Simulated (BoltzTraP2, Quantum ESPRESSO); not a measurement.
# Band extrema and thermoelectric coefficients of AlN, part 2 of 4

How do electrons and holes move in AlN? Find the band edges, their curvature and the transport coefficients against doping.

Quantum ESPRESSO 7.5; DFT LDA, scalar-relativistic, plane waves, PseudoDojo norm-conserving pseudopotentials.

So far, gap on the ground-state mesh (eV): step 2 (a first look on a coarse mesh) 4.26.

The database entry behind the starting cell differs from later determinations by our own check (inner coordinate u about 0.002 short), so it need not match the best structure at ambient conditions.

### Step 3. Ground state

The self-consistent density of the unstrained cell, on which its band runs build.

The input, scf.in:

```
&control
   calculation = 'scf'
   prefix = 'x'
   outdir = './tmp'
   pseudo_dir = './pseudo'
   tprnfor = .true.
   tstress = .true.
/
&system
   ibrav = 0
   nat = 4
   ntyp = 2
   ecutwfc = 84.0
   occupations = 'fixed'
   nbnd = 10
/
&electrons
   conv_thr = 1.0d-12
   mixing_beta = 0.7
   electron_maxstep = 100
/
ATOMIC_SPECIES
 Al     26.9815  Al.upf
 N      14.0070  N.upf
CELL_PARAMETERS angstrom
     3.113000000    0.000000000    0.000000000
    -1.556500000    2.695937000    0.000000000
     0.000000000    0.000000000    4.981000000
ATOMIC_POSITIONS crystal
 Al     0.333333000   0.666667000   0.000000000
 Al     0.666667000   0.333333000   0.500000000
 N      0.333333000   0.666667000   0.380000000
 N      0.666667000   0.333333000   0.880000000
K_POINTS automatic
 9 9 6 0 0 0
```

The run is started by

```bash
$ OMP_NUM_THREADS=1 mpirun -n 8 pw.x -nk 8 -in scf.in > scf.out
```

Log:

```text
[banner, memory and clock lines left out]
Program PWSCF v.7.5

     Message from routine setup:
     using ibrav=0 with symmetry is DISCOURAGED, use correct ibrav instead

     G-vector sticks info

     bravais-lattice index     =            0
     lattice parameter (alat)  =       5.8827  a.u.
     unit-cell volume          =     282.0993 (a.u.)^3
     number of atoms/cell      =            4
     number of atomic types    =            2
     number of electrons       =        16.00
     number of Kohn-Sham states=           10
     kinetic-energy cutoff     =      84.0000  Ry
     charge density cutoff     =     336.0000  Ry
     scf convergence threshold =      1.0E-12
     mixing beta               =       0.7000
     number of iterations used =            8  plain     mixing
     Exchange-correlation= SLA  PW   NOGX NOGC
                           (   1   4   0   0   0   0   0)

     celldm(1)=   5.882717  celldm(2)=   0.000000  celldm(3)=   0.000000
     celldm(4)=   0.000000  celldm(5)=   0.000000  celldm(6)=   0.000000

     crystal axes: (cart. coord. in units of alat)
               a(1) = (   1.000000   0.000000   0.000000 )
               a(2) = (  -0.500000   0.866025   0.000000 )
               a(3) = (   0.000000   0.000000   1.600064 )

     reciprocal axes: (cart. coord. in units 2 pi/alat)
               b(1) = (  1.000000  0.577350 -0.000000 )
               b(2) = (  0.000000  1.154701  0.000000 )
               b(3) = (  0.000000 -0.000000  0.624975 )

     PseudoPot. # 1 for Al read from file:
     ./pseudo/Al.upf
     Pseudo is Norm-conserving + core correction, Zval =  3.0
     Using radial grid of 1854 points,  6 beta functions with:
                l(1) =   0
                l(2) =   0
                l(3) =   1
                l(4) =   1
                l(5) =   2
                l(6) =   2

     PseudoPot. # 2 for N  read from file:
     ./pseudo/N.upf
     Pseudo is Norm-conserving + core correction, Zval =  5.0
     Using radial grid of 1058 points,  4 beta functions with:
                l(1) =   0
                l(2) =   0
                l(3) =   1
                l(4) =   1

     atomic species   valence    mass     pseudopotential
     Al                3.00    26.98150     Al( 1.00)
     N                 5.00    14.00700     N ( 1.00)

     12 Sym. Ops. (no inversion) found ( 6 have fractional translation)

   Cartesian axes

     site n.     atom                  positions (alat units)
         1        Al     tau(   1) = (  -0.0000005   0.5773505   0.0000000  )
         2        Al     tau(   2) = (   0.5000005   0.2886748   0.8000321  )
         3        N      tau(   3) = (  -0.0000005   0.5773505   0.6080244  )
         4        N      tau(   4) = (   0.5000005   0.2886748   1.4080565  )

     number of k points=    48
                       cart. coord. in units 2pi/alat
        k(    1) = (   0.0000000   0.0000000   0.0000000), wk =   0.0041152
        k(    2) = (   0.0000000   0.0000000   0.1041625), wk =   0.0082305
        k(    3) = (   0.0000000   0.0000000   0.2083250), wk =   0.0082305
        k(    4) = (   0.0000000   0.0000000  -0.3124875), wk =   0.0041152
        k(    5) = (   0.0000000   0.1283001   0.0000000), wk =   0.0246914
        k(    6) = (   0.0000000   0.1283001   0.1041625), wk =   0.0493827
        k(    7) = (   0.0000000   0.1283001   0.2083250), wk =   0.0493827
        k(    8) = (   0.0000000   0.1283001  -0.3124875), wk =   0.0246914
        k(    9) = (   0.0000000   0.2566001   0.0000000), wk =   0.0246914
        k(   10) = (   0.0000000   0.2566001   0.1041625), wk =   0.0493827
        k(   11) = (   0.0000000   0.2566001   0.2083250), wk =   0.0493827
        k(   12) = (   0.0000000   0.2566001  -0.3124875), wk =   0.0246914
        k(   13) = (   0.0000000   0.3849002   0.0000000), wk =   0.0246914
        k(   14) = (   0.0000000   0.3849002   0.1041625), wk =   0.0493827
        k(   15) = (   0.0000000   0.3849002   0.2083250), wk =   0.0493827
        k(   16) = (   0.0000000   0.3849002  -0.3124875), wk =   0.0246914
[...]
k(   41) = (   0.2222222   0.5132003   0.0000000), wk =   0.0493827
        k(   42) = (   0.2222222   0.5132003   0.1041625), wk =   0.0987654
        k(   43) = (   0.2222222   0.5132003   0.2083250), wk =   0.0987654
        k(   44) = (   0.2222222   0.5132003  -0.3124875), wk =   0.0493827
        k(   45) = (   0.3333333   0.5773503   0.0000000), wk =   0.0082305
        k(   46) = (   0.3333333   0.5773503   0.1041625), wk =   0.0164609
        k(   47) = (   0.3333333   0.5773503   0.2083250), wk =   0.0164609
        k(   48) = (   0.3333333   0.5773503  -0.3124875), wk =   0.0082305

     Dense  grid:    29383 G-vectors     FFT dimensions: (  36,  36,  60)

     Initial potential from superposition of free atoms

     starting charge      15.9956, renormalised to      16.0000
     Starting wfcs are   16 randomized atomic wfcs

     per-process dynamical memory:    24.7 Mb

     Self-consistent Calculation

     iteration #  1     ecut=    84.00 Ry     beta= 0.70
     Davidson diagonalization with overlap
     ethr =  1.00E-02,  avg # of iterations =  3.0

     total energy              =     -50.85646728 Ry
     estimated scf accuracy    <       1.19836606 Ry

     iteration #  2     ecut=    84.00 Ry     beta= 0.70
     Davidson diagonalization with overlap
     ethr =  7.49E-03,  avg # of iterations =  2.0

     total energy              =     -51.24165534 Ry
     estimated scf accuracy    <       0.80727797 Ry

     iteration #  3     ecut=    84.00 Ry     beta= 0.70
     Davidson diagonalization with overlap
     ethr =  5.05E-03,  avg # of iterations =  2.0

     total energy              =     -51.36057635 Ry
     estimated scf accuracy    <       0.01411641 Ry

     iteration #  4     ecut=    84.00 Ry     beta= 0.70
     Davidson diagonalization with overlap
     ethr =  8.82E-05,  avg # of iterations =  5.0

     total energy              =     -51.37151503 Ry
     estimated scf accuracy    <       0.02902154 Ry

     iteration #  5     ecut=    84.00 Ry     beta= 0.70
     Davidson diagonalization with overlap
     ethr =  8.82E-05,  avg # of iterations =  2.0

     total energy              =     -51.37253164 Ry
     estimated scf accuracy    <       0.00355963 Ry

     iteration #  6     ecut=    84.00 Ry     beta= 0.70
     Davidson diagonalization with overlap
     ethr =  2.22E-05,  avg # of iterations =  3.0

     total energy              =     -51.37325123 Ry
     estimated scf accuracy    <       0.00007566 Ry

     iteration #  7     ecut=    84.00 Ry     beta= 0.70
[...]
estimated scf accuracy    <       0.00000030 Ry

     iteration # 11     ecut=    84.00 Ry     beta= 0.70
     Davidson diagonalization with overlap
     ethr =  1.80E-09,  avg # of iterations =  2.0

     total energy              =     -51.37334574 Ry
     estimated scf accuracy    <          3.4E-10 Ry

     iteration # 12     ecut=    84.00 Ry     beta= 0.70
     Davidson diagonalization with overlap
     ethr =  2.12E-12,  avg # of iterations =  7.2

     total energy              =     -51.37334574 Ry
     estimated scf accuracy    <       0.00000002 Ry

     iteration # 13     ecut=    84.00 Ry     beta= 0.70
     Davidson diagonalization with overlap
     ethr =  2.12E-12,  avg # of iterations =  5.2

     total energy              =     -51.37334574 Ry
     estimated scf accuracy    <          1.2E-09 Ry

     iteration # 14     ecut=    84.00 Ry     beta= 0.70
     Davidson diagonalization with overlap
     ethr =  2.12E-12,  avg # of iterations =  2.2

     total energy              =     -51.37334574 Ry
     estimated scf accuracy    <          2.6E-11 Ry

     iteration # 15     ecut=    84.00 Ry     beta= 0.70
     Davidson diagonalization with overlap
     ethr =  1.62E-13,  avg # of iterations =  3.9

     total energy              =     -51.37334574 Ry
     estimated scf accuracy    <          1.8E-11 Ry

     iteration # 16     ecut=    84.00 Ry     beta= 0.70
     Davidson diagonalization with overlap
     ethr =  1.10E-13,  avg # of iterations =  1.5

     total energy              =     -51.37334574 Ry
     estimated scf accuracy    <          2.3E-12 Ry

     iteration # 17     ecut=    84.00 Ry     beta= 0.70
     Davidson diagonalization with overlap
     ethr =  1.00E-13,  avg # of iterations =  1.0

     End of self-consistent calculation

          k = 0.0000 0.0000 0.0000 (  3693 PWs)   bands (ev):

    -8.1946  -5.9714   0.7695   5.9562   5.9562   6.6146   6.6147   6.7930
    11.0487  13.3563

          k = 0.0000 0.0000 0.1042 (  3657 PWs)   bands (ev):

    -8.0861  -6.1908   1.1521   5.9979   5.9979   6.2018   6.5681   6.5682
    11.5239  13.4281

          k = 0.0000 0.0000 0.2083 (  3670 PWs)   bands (ev):

    -7.7709  -6.7071   2.1469   4.9219   6.1136   6.1136   6.4428   6.4428
    12.4452  13.5084

          k = 0.0000 0.0000-0.3125 (  3688 PWs)   bands (ev):

    -7.2851  -7.2851   3.4813   3.4813   6.2758   6.2758   6.2758   6.2758
    13.2209  13.2209

          k = 0.0000 0.1283 0.0000 (  3673 PWs)   bands (ev):

    -8.0349  -5.8808   0.9567   5.2460   5.7558   5.9419   6.5865   6.7223
    11.7182  13.9573

          k = 0.0000 0.1283 0.1042 (  3675 PWs)   bands (ev):

    -7.9285  -6.0896   1.3112   5.2957   5.6464   5.8064   6.5130   6.5253
    12.0510  14.0183

          k = 0.0000 0.1283 0.2083 (  3675 PWs)   bands (ev):

    -7.6198  -6.5855   2.2283   4.6559   5.5504   5.9482   6.1708   6.3625
    12.7914  14.0196

          k = 0.0000 0.1283-0.3125 (  3690 PWs)   bands (ev):

    -7.1458  -7.1458   3.4326   3.4326   5.8365   5.8365   6.1501   6.1501
    13.5640  13.5640

          k = 0.0000 0.2566 0.0000 (  3657 PWs)   bands (ev):

    -7.5805  -5.6533   1.5003   3.7362   4.6846   5.3443   6.4544   6.4580
    12.7897  14.4665

          k = 0.0000 0.2566 0.1042 (  3670 PWs)   bands (ev):

    -7.4811  -5.8289   1.7296   3.8582   4.4800   5.4085   6.3581   6.3675
    12.7764  14.4716

          k = 0.0000 0.2566 0.2083 (  3685 PWs)   bands (ev):

    -7.1945  -6.2585   2.2995   3.6764   4.5651   5.5902   5.9453   6.1410
    12.9445  14.0936

          k = 0.0000 0.2566-0.3125 (  3678 PWs)   bands (ev):

    -6.7602  -6.7602   3.0025   3.0025   5.2482   5.2482   5.8546   5.8546
    13.4445  13.4445

          k = 0.0000 0.3849 0.0000 (  3671 PWs)   bands (ev):

    -6.9215  -5.4331   2.2782   2.3502   3.4933   4.9619   5.9153   6.2707
    12.9362  13.4129

          k = 0.0000 0.3849 0.1042 (  3664 PWs)   bands (ev):

    -6.8368  -5.5514   1.8698   2.8633   3.4580   5.0351   5.9995   6.1640
    12.5799  13.3558

          k = 0.0000 0.3849 0.2083 (  3667 PWs)   bands (ev):

    -6.5963  -5.8584   1.7912   2.5145   4.2668   5.2436   5.8824   5.8902
    12.3028  13.1760

          k = 0.0000 0.3849-0.3125 (  3670 PWs)   bands (ev):

    -6.2438  -6.2438   2.0437   2.0437   5.2361   5.2361   5.5509   5.5509
    12.6349  12.6349

          k = 0.0000 0.5132 0.0000 (  3664 PWs)   bands (ev):

[...]
k = 0.0000 0.5132 0.1042 (  3652 PWs)   bands (ev):

[...]
k = 0.0000 0.5132 0.2083 (  3668 PWs)   bands (ev):

[...]
k = 0.0000 0.5132-0.3125 (  3666 PWs)   bands (ev):

[...]
k = 0.1111 0.1925 0.0000 (  3677 PWs)   bands (ev):

[...]
k = 0.1111 0.1925-0.3125 (  3682 PWs)   bands (ev):

[...]
k = 0.1111 0.3208-0.3125 (  3670 PWs)   bands (ev):

[...]
k = 0.1111 0.4491-0.3125 (  3666 PWs)   bands (ev):

[...]
k = 0.1111 0.5774-0.3125 (  3652 PWs)   bands (ev):

[...]
k = 0.2222 0.3849 0.1042 (  3675 PWs)   bands (ev):

[...]
k = 0.2222 0.3849 0.2083 (  3665 PWs)   bands (ev):

[...]
k = 0.2222 0.3849-0.3125 (  3666 PWs)   bands (ev):

[...]
k = 0.2222 0.5132 0.0000 (  3658 PWs)   bands (ev):

    -6.0045  -5.4097   1.8534   2.8448   3.5537   3.6649   4.8795   5.0141
    12.1022  14.4781

          k = 0.2222 0.5132 0.1042 (  3656 PWs)   bands (ev):

    -5.9580  -5.4398   1.7826   2.4677   3.2814   4.2986   4.6829   5.4223
    12.3498  14.3970

          k = 0.2222 0.5132 0.2083 (  3660 PWs)   bands (ev):

    -5.8339  -5.5311   1.6431   1.9991   3.2581   4.1341   5.2711   5.9320
    12.8331  13.9604

          k = 0.2222 0.5132-0.3125 (  3644 PWs)   bands (ev):

    -5.6744  -5.6744   1.6862   1.6862   3.6126   3.6126   5.9079   5.9079
    13.3352  13.3352

          k = 0.3333 0.5774 0.0000 (  3672 PWs)   bands (ev):

    -5.6128  -5.6128   1.9600   3.0029   3.0029   4.3551   4.3956   4.3956
    11.7392  15.0545

          k = 0.3333 0.5774 0.1042 (  3654 PWs)   bands (ev):

    -5.6003  -5.6003   2.0742   2.6075   2.6075   4.1127   4.9120   4.9120
    12.1431  14.9990

          k = 0.3333 0.5774 0.2083 (  3654 PWs)   bands (ev):

    -5.5750  -5.5750   2.1198   2.1198   2.4072   3.5482   5.6669   5.6670
    13.1091  14.7507

          k = 0.3333 0.5774-0.3125 (  3666 PWs)   bands (ev):

    -5.5622  -5.5622   1.9344   1.9344   2.9249   2.9249   6.0016   6.0016
    14.1187  14.1189

     highest occupied, lowest unoccupied level (ev):     6.7930   11.0487

!    total energy              =     -51.37334574 Ry
     estimated scf accuracy    <          4.8E-13 Ry

     The total energy is the sum of the following terms:
     one-electron contribution =      -2.13614807 Ry
     hartree contribution      =      11.23423442 Ry
     xc contribution           =     -16.98498337 Ry
     ewald contribution        =     -43.48644873 Ry

     convergence has been achieved in  17 iterations

     Forces acting on atoms (cartesian axes, Ry/au):

     atom    1 type  1   force =    -0.00000000   -0.00000000   -0.00444127
     atom    2 type  1   force =    -0.00000000   -0.00000000   -0.00444127
     atom    3 type  2   force =     0.00000000   -0.00000000    0.00444127
     atom    4 type  2   force =     0.00000000    0.00000000    0.00444127

     Total force =     0.008883     Total SCF correction =     0.000000

     Computing stress (Cartesian axis) and pressure

          total   stress  (Ry/bohr**3)                   (kbar)     P=      -58.47
  -0.00043779  -0.00000000   0.00000000          -64.40       -0.00        0.00
  -0.00000000  -0.00043779   0.00000000           -0.00      -64.40        0.00
   0.00000000   0.00000000  -0.00031693            0.00        0.00      -46.62

     XML data file, charge density, pseudopotentials, collected wavefunctions
```

The job ended after 11 s (8 MPI ranks of AMD EPYC 7R43, shared host; peak memory 0.08 GiB; 84 s of CPU time).

This step gave:

```yaml
free_energy: -698.9700 eV
energy_per_atom: -174.7425 eV
pressure: -5.847 GPa
gap_on_the_ground_state_mesh: 4.256 eV
```

Force by atom:

```tsv
atom	x (eV/Å)	y (eV/Å)	z (eV/Å)	size
Al1	0.000	0.000	-0.114	0.114
Al2	0.000	0.000	-0.114	0.114
N3	0.000	0.000	0.114	0.114
N4	0.000	0.000	0.114	0.114
```

At this level the gap is 4.26 eV on the k-mesh of the self-consistent run, which can miss the band edges.

[end of part 2 of 4]

[Launcher and loader lines and one remark on files are left out of these logs.]

[Logs are printed without paths, hosts, clocks, repeated set-up lines and the standing remarks that a program may print on its own settings, such as how far it seeks lower states.]

[Hosts, paths, dates, database ids (printed as entryN), source tags and the programs' standing remarks are cut or masked in the printed files.]
